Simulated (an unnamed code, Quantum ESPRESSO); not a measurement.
# CsCdF3 (Pm-3m): modes at Γ and the response to a field

Which modes does CsCdF3 (Pm-3m) have at the zone centre?

Program: Quantum ESPRESSO 7.5. Level of theory: DFT LDA, scalar-relativistic, plane waves, PseudoDojo norm-conserving pseudopotentials. Results are calculated unless marked as measured.

**1. The starting structure**

The structure is cubic, space group Pm-3m (No. 221). The conventional cell has a = 4.487 Å, b = 4.487 Å, c = 4.487 Å, α = 90.00°, β = 90.00°, γ = 90.00°. Nearest to Cs lie 12 F at 3.17 Å. Cd has 6 F at 2.24 Å nearest. F has 2 Cd at 2.24 Å and 4 Cs at 3.17 Å nearest. Farther neighbours and most contacts between anions are not listed.

As a file:

```cif
data_structure
_symmetry_space_group_name_H-M 'P 1'
_symmetry_Int_Tables_number 1
_cell_length_a 4.4868
_cell_length_b 4.4868
_cell_length_c 4.4868
_cell_angle_alpha 90.000
_cell_angle_beta 90.000
_cell_angle_gamma 90.000
_cell_volume 90.33
loop_
_atom_site_label
_atom_site_type_symbol
_atom_site_fract_x
_atom_site_fract_y
_atom_site_fract_z
_atom_site_occupancy
Cs1 Cs 0.00000 0.00000 0.00000 1
Cd2 Cd 0.50000 0.50000 0.50000 1
F3 F 0.00000 0.50000 0.50000 1
F4 F 0.50000 0.00000 0.50000 1
F5 F 0.50000 0.50000 0.00000 1
```

**2. A probe with smearing**

A cheap run with smearing and empty bands tells whether the crystal has a gap, which decides between fixed occupations and smearing later on.

Contents of probe.in:

```
&control
   calculation = 'scf'
   prefix = 'x'
   outdir = './tmp'
   pseudo_dir = './pseudo'
   tprnfor = .true.
   tstress = .true.
   verbosity = 'high'
/
&system
   ibrav = 1
   celldm(1) = 8.47884336
   nat = 5
   ntyp = 3
   ecutwfc = 94.0
   occupations = 'smearing'
   smearing = 'gaussian'
   degauss = 0.01
/
&electrons
   conv_thr = 1.0d-07
   mixing_beta = 0.7
   electron_maxstep = 100
/
ATOMIC_SPECIES
 Cs    132.9055  Cs.upf
 Cd    112.4140  Cd.upf
 F      18.9984  F.upf
ATOMIC_POSITIONS crystal
 Cs     0.000000000   0.000000000   0.000000000
 Cd     0.500000000   0.500000000   0.500000000
 F      0.000000000   0.500000000   0.500000000
 F      0.500000000   0.000000000   0.500000000
 F      0.500000000   0.500000000   0.000000000
K_POINTS automatic
 4 4 4 0 0 0
```

Command:

```
OMP_NUM_THREADS=1 mpirun -n 4 pw.x -nk 4 -in probe.in > probe.out
```

Output:

```text
[banners, grids, parts of the stress and lines that vanish by symmetry left out]
Program PWSCF v.7.5
     bravais-lattice index     =            1
     lattice parameter (alat)  =       8.4788  a.u.
[...]
kinetic-energy cutoff     =      94.0000  Ry
     charge density cutoff     =     376.0000  Ry
     scf convergence threshold =      1.0E-07
[...]
Exchange-correlation= SLA  PW   NOGX NOGC
                           (   1   4   0   0   0   0   0)
[...]
48 Sym. Ops., with inversion, found
[...]
(     0          1          0      )
                  (     0          0          1      )
[...]
(  0.0000000  1.0000000  0.0000000 )
                  (  0.0000000  0.0000000  1.0000000 )
[...]
(     0         -1          0      )
                  (     0          0          1      )
[...]
( -1.0000000  0.0000000  0.0000000 )
                  (  0.0000000  1.0000000  0.0000000 )
[...]
number of k points=    10  Gaussian smearing, width (Ry)=  0.0100
[...]
End of self-consistent calculation
[...]
the Fermi energy is     5.9387 ev
!    total energy              =    -545.29783818 Ry
[...]
convergence has been achieved in   8 iterations
[...]
atom    1 type  1   force =     0.00000000    0.00000000    0.00000000
     atom    2 type  2   force =     0.00000000    0.00000000    0.00000000
     atom    3 type  3   force =     0.00000000    0.00000000    0.00000000
     atom    4 type  3   force =     0.00000000    0.00000000    0.00000000
     atom    5 type  3   force =     0.00000000    0.00000000    0.00000000
[...]
Total force =     0.000000     Total SCF correction =     0.000000
[...]
total   stress  (Ry/bohr**3)                   (kbar)     P=      -47.78
[...]
XML data file, charge density, pseudopotentials, collected wavefunctions

   JOB DONE.
```

Run time: 14 s. Hardware: 4 MPI ranks of Arm Neoverse V2, shared host.

This step gave:

- volume per atom: 18.07 Å³
- pressure: -4.778 GPa
- gap on the k-mesh: 3.083 eV

A gap of 3.1 eV opens on this mesh, so the crystal is taken as an insulator; the start stands at -4.8 GPa.

**3. Relaxing the cell and atoms**

Frequencies change by per cents with a per cent of volume, so the structure is first brought to rest at this level of theory.

Contents of relax.in:

```
&control
   calculation = 'vc-relax'
   prefix = 'x'
   outdir = './tmp'
   pseudo_dir = './pseudo'
   tprnfor = .true.
   tstress = .true.
   forc_conv_thr = 2.0d-05
   etot_conv_thr = 1.0d-07
   nstep = 40
/
&system
   ibrav = 1
   celldm(1) = 8.47884336
   nat = 5
   ntyp = 3
   ecutwfc = 94.0
   occupations = 'fixed'
   nbnd = 27
/
&electrons
   conv_thr = 1.0d-11
   mixing_beta = 0.7
   electron_maxstep = 100
/
&ions
/
&cell
   press_conv_thr = 0.1
/
ATOMIC_SPECIES
 Cs    132.9055  Cs.upf
 Cd    112.4140  Cd.upf
 F      18.9984  F.upf
ATOMIC_POSITIONS crystal
 Cs     0.000000000   0.000000000   0.000000000
 Cd     0.500000000   0.500000000   0.500000000
 F      0.000000000   0.500000000   0.500000000
 F      0.500000000   0.000000000   0.500000000
 F      0.500000000   0.500000000   0.000000000
K_POINTS automatic
 4 4 4 0 0 0
```

Command:

```
OMP_NUM_THREADS=1 mpirun -n 4 pw.x -nk 4 -in relax.in > relax.out
```

Output:

```text
[banners, grids, parts of the stress and lines that vanish by symmetry left out]
[banner, memory and clock lines left out]
Program PWSCF v.7.5

[...]
kinetic-energy cutoff     =      94.0000  Ry
     charge density cutoff     =     376.0000  Ry
     scf convergence threshold =      1.0E-11
[...]
energy convergence thresh.=      1.0E-07
     force convergence thresh. =      2.0E-05
     press convergence thresh. =      1.0E-01
     Exchange-correlation= SLA  PW   NOGX NOGC
                           (   1   4   0   0   0   0   0)
[...]
48 Sym. Ops., with inversion, found
[...]
number of k points=    10
[...]
End of self-consistent calculation
[...]
highest occupied, lowest unoccupied level (ev):     4.4496    7.5322
!    total energy              =    -545.29783818 Ry
[...]
convergence has been achieved in  11 iterations
[...]
atom    1 type  1   force =     0.00000000    0.00000000    0.00000000
     atom    2 type  2   force =     0.00000000    0.00000000    0.00000000
     atom    3 type  3   force =     0.00000000    0.00000000    0.00000000
     atom    4 type  3   force =     0.00000000    0.00000000    0.00000000
     atom    5 type  3   force =     0.00000000    0.00000000    0.00000000
     Total force =     0.000000     Total SCF correction =     0.000000
[...]
total   stress  (Ry/bohr**3)                   (kbar)     P=      -47.83
[...]
number of bfgs steps    =   0
[...]
CELL_PARAMETERS (alat=  8.47884336)
[...]
ATOMIC_POSITIONS (crystal)
Cs               0.0000000000        0.0000000000        0.0000000000
Cd               0.5000000000        0.5000000000        0.5000000000
F                0.0000000000        0.5000000000        0.5000000000
F                0.5000000000        0.0000000000        0.5000000000
[...]
New effective cutoffs (rho, wfc):  381.80   95.52
[...]
End of self-consistent calculation
[...]
highest occupied, lowest unoccupied level (ev):     4.8274    7.9588
!    total energy              =    -545.30194603 Ry
[...]
convergence has been achieved in   8 iterations
[...]
atom    1 type  1   force =     0.00000000    0.00000000    0.00000000
     atom    2 type  2   force =     0.00000000    0.00000000    0.00000000
     atom    3 type  3   force =     0.00000000    0.00000000    0.00000000
     atom    4 type  3   force =     0.00000000    0.00000000    0.00000000
     atom    5 type  3   force =     0.00000000    0.00000000    0.00000000
     Total force =     0.000000     Total SCF correction =     0.000000
[...]
total   stress  (Ry/bohr**3)                   (kbar)     P=      -33.80
[...]
number of bfgs steps    =   1
[...]
CELL_PARAMETERS (alat=  8.47884336)
[...]
ATOMIC_POSITIONS (crystal)
[...]
New effective cutoffs (rho, wfc):  391.36   97.91
[...]
End of self-consistent calculation
[...]
highest occupied, lowest unoccupied level (ev):     5.4261    8.6302
!    total energy              =    -545.30516777 Ry
[...]
convergence has been achieved in  10 iterations
[...]
atom    1 type  1   force =     0.00000000    0.00000000    0.00000000
     atom    2 type  2   force =     0.00000000    0.00000000    0.00000000
     atom    3 type  3   force =     0.00000000    0.00000000    0.00000000
     atom    4 type  3   force =     0.00000000    0.00000000    0.00000000
[...]
Total force =     0.000000     Total SCF correction =     0.000000
[...]
total   stress  (Ry/bohr**3)                   (kbar)     P=       -9.05
[...]
number of bfgs steps    =   2
[...]
CELL_PARAMETERS (alat=  8.47884336)
[...]
ATOMIC_POSITIONS (crystal)
[...]
New effective cutoffs (rho, wfc):  394.83   98.78
[...]
End of self-consistent calculation
[...]
highest occupied, lowest unoccupied level (ev):     5.6475    8.8773
!    total energy              =    -545.30537991 Ry
[...]
convergence has been achieved in   9 iterations
[...]
Total force =     0.000000     Total SCF correction =     0.000000
[...]
total   stress  (Ry/bohr**3)                   (kbar)     P=        0.90
[...]
number of bfgs steps    =   3
[...]
CELL_PARAMETERS (alat=  8.47884336)
[...]
ATOMIC_POSITIONS (crystal)
[...]
New effective cutoffs (rho, wfc):  394.52   98.70
[...]
End of self-consistent calculation
[...]
highest occupied, lowest unoccupied level (ev):     5.6274    8.8549
!    total energy              =    -545.30538193 Ry
[...]
convergence has been achieved in   8 iterations
[...]
Total force =     0.000000     Total SCF correction =     0.000000
[...]
total   stress  (Ry/bohr**3)                   (kbar)     P=       -0.02
[...]
number of bfgs steps    =   4
[...]
small trust_radius: resetting bfgs history
[...]
CELL_PARAMETERS (alat=  8.47884336)
[...]
ATOMIC_POSITIONS (crystal)
[...]
New effective cutoffs (rho, wfc):  394.52   98.70
[...]
End of self-consistent calculation
[...]
highest occupied, lowest unoccupied level (ev):     5.6275    8.8550
!    total energy              =    -545.30538194 Ry
[...]
convergence has been achieved in   4 iterations
[...]
atom    3 type  3   force =     0.00000000    0.00000000    0.00000000
     atom    4 type  3   force =     0.00000000    0.00000000    0.00000000
     atom    5 type  3   force =     0.00000000    0.00000000    0.00000000
     Total force =     0.000000     Total SCF correction =     0.000000
[...]
total   stress  (Ry/bohr**3)                   (kbar)     P=       -0.01
[...]
bfgs converged in   6 scf cycles and   5 bfgs steps
[...]
End of BFGS Geometry Optimization
     Final enthalpy           =    -545.3053819352 Ry
     File ./tmp/x.bfgs deleted, as requested
[...]
CELL_PARAMETERS (alat=  8.47884336)
[...]
ATOMIC_POSITIONS (crystal)
[...]
F                0.5000000000        0.0000000000        0.5000000000
F                0.5000000000        0.5000000000        0.0000000000
[...]
Final scf calculation at the relaxed structure.
[...]
kinetic-energy cutoff     =      94.0000  Ry
     charge density cutoff     =     376.0000  Ry
     scf convergence threshold =      1.0E-13
[...]
press convergence thresh. =      1.0E-01
     Exchange-correlation= SLA  PW   NOGX NOGC
                           (   1   4   0   0   0   0   0)
[...]
48 Sym. Ops., with inversion, found
[...]
number of k points=    10
[...]
c_bands:  1 eigenvalues not converged
[...]
End of self-consistent calculation
[...]
highest occupied, lowest unoccupied level (ev):     5.6275    8.8551
!    total energy              =    -545.30498353 Ry
[...]
convergence has been achieved in  13 iterations
[...]
atom    1 type  1   force =     0.00000000    0.00000000    0.00000000
     atom    2 type  2   force =     0.00000000    0.00000000    0.00000000
     atom    3 type  3   force =     0.00000000    0.00000000    0.00000000
     atom    4 type  3   force =     0.00000000    0.00000000    0.00000000
     atom    5 type  3   force =     0.00000000    0.00000000    0.00000000
     Total force =     0.000000     Total SCF correction =     0.000000
[...]
total   stress  (Ry/bohr**3)                   (kbar)     P=       -1.42
[...]
XML data file, charge density, pseudopotentials, collected wavefunctions
```

It took 97 s on 4 MPI ranks.

The steps of the relaxation:

| step | energy less that of the first step (eV) | largest force (eV/Å) | pressure (GPa) | volume (Å³) |
| --- | --- | --- | --- | --- |
| 1 | 0.0000 | 0.0000 | -4.78 | 90.33 |
| 2 | -0.0559 | 0.0000 | -3.38 | 88.14 |
| 3 | -0.0997 | 0.0000 | -0.91 | 84.93 |
| 4 | -0.1026 | 0.0000 | 0.09 | 83.81 |
| 5 | -0.1026 | 0.0000 | 0.00 | 83.91 |
| 6 | -0.1026 | 0.0000 | 0.00 | 83.91 |
| 7 | -0.0972 | 0.0000 | -0.14 | 83.91 |

| conventional cell, symmetrised | before | after | change |
| --- | --- | --- | --- |
| a (Å) | 4.487 | 4.378 | -2.4 % |
| b (Å) | 4.487 | 4.378 | -2.4 % |
| c (Å) | 4.487 | 4.378 | -2.4 % |
| volume (Å³/atom) | 18.07 | 16.78 | -7.1 % |

The relaxed structure:

```
Cs Cd F
1.0
     4.37799    0.00000    0.00000
     0.00000    4.37799    0.00000
     0.00000    0.00000    4.37799
Cs Cd F
1 1 3
Direct
  0.00000 0.00000 0.00000
  0.50000 0.50000 0.50000
  0.00000 0.50000 0.50000
  0.50000 0.00000 0.50000
  0.50000 0.50000 0.00000
```

The last row of the table of steps is pw.x's closing run on a basis chosen anew for the final cell, so its energy can jump.

Read from the output:

```yaml
volume_per_atom: 16.78 Å³
pressure: -0.142 GPa
gap_on_the_k_mesh: 3.228 eV
```

The volume changes by -7.1 % from the cell with which this run began.

**4. Ground state**

The response is built on this ground state, so it is converged far tighter than an energy would need. With a gap, occupations are fixed, which also allows the response to an electric field.

Contents of scf.in:

```
&control
   calculation = 'scf'
   prefix = 'x'
   outdir = './tmp'
   pseudo_dir = './pseudo'
   tprnfor = .true.
   tstress = .true.
/
&system
   ibrav = 1
   celldm(1) = 8.27321135
   nat = 5
   ntyp = 3
   ecutwfc = 94.0
   occupations = 'fixed'
   nbnd = 27
/
&electrons
   conv_thr = 1.0d-12
   mixing_beta = 0.7
   electron_maxstep = 100
/
ATOMIC_SPECIES
 Cs    132.9055  Cs.upf
 Cd    112.4140  Cd.upf
 F      18.9984  F.upf
ATOMIC_POSITIONS crystal
 Cs     0.000000000   0.000000000   0.000000000
 Cd     0.500000000   0.500000000   0.500000000
 F      0.000000000   0.500000000   0.500000000
 F      0.500000000   0.000000000   0.500000000
 F      0.500000000   0.500000000   0.000000000
K_POINTS automatic
 4 4 4 0 0 0
```

Command:

```
OMP_NUM_THREADS=1 mpirun -n 4 pw.x -nk 4 -in scf.in > scf.out
```

Output:

```text
[banners, grids, parts of the stress and lines that vanish by symmetry left out]
[banner, memory and clock lines left out]
Program PWSCF v.7.5

[...]
kinetic-energy cutoff     =      94.0000  Ry
     charge density cutoff     =     376.0000  Ry
     scf convergence threshold =      1.0E-12
[...]
Exchange-correlation= SLA  PW   NOGX NOGC
                           (   1   4   0   0   0   0   0)
[...]
48 Sym. Ops., with inversion, found
[...]
number of k points=    10
[...]
End of self-consistent calculation
[...]
highest occupied, lowest unoccupied level (ev):     5.6275    8.8551
!    total energy              =    -545.30498353 Ry
[...]
convergence has been achieved in  12 iterations
[...]
atom    1 type  1   force =     0.00000000    0.00000000    0.00000000
     atom    2 type  2   force =     0.00000000    0.00000000    0.00000000
     atom    3 type  3   force =     0.00000000    0.00000000    0.00000000
     atom    4 type  3   force =     0.00000000    0.00000000    0.00000000
     atom    5 type  3   force =     0.00000000    0.00000000    0.00000000
     Total force =     0.000000     Total SCF correction =     0.000000
[...]
total   stress  (Ry/bohr**3)                   (kbar)     P=       -1.42
[...]
XML data file, charge density, pseudopotentials, collected wavefunctions
```

It took 19 s on 4 MPI ranks; 77 s of CPU time.

The cell stands at -0.14 GPa, close enough for phonons.

(Continued in part 2 of 3.)

[Host names and launcher messages were left out of these logs when they were recorded.]

[Logs are printed without paths, hosts, clocks, repeated set-up lines and the standing remarks that a program may print on its own settings, such as how far it seeks lower states.]

[Hosts, paths, dates, database ids (printed as entryN), source tags and the programs' standing remarks are cut or masked in the printed files.]
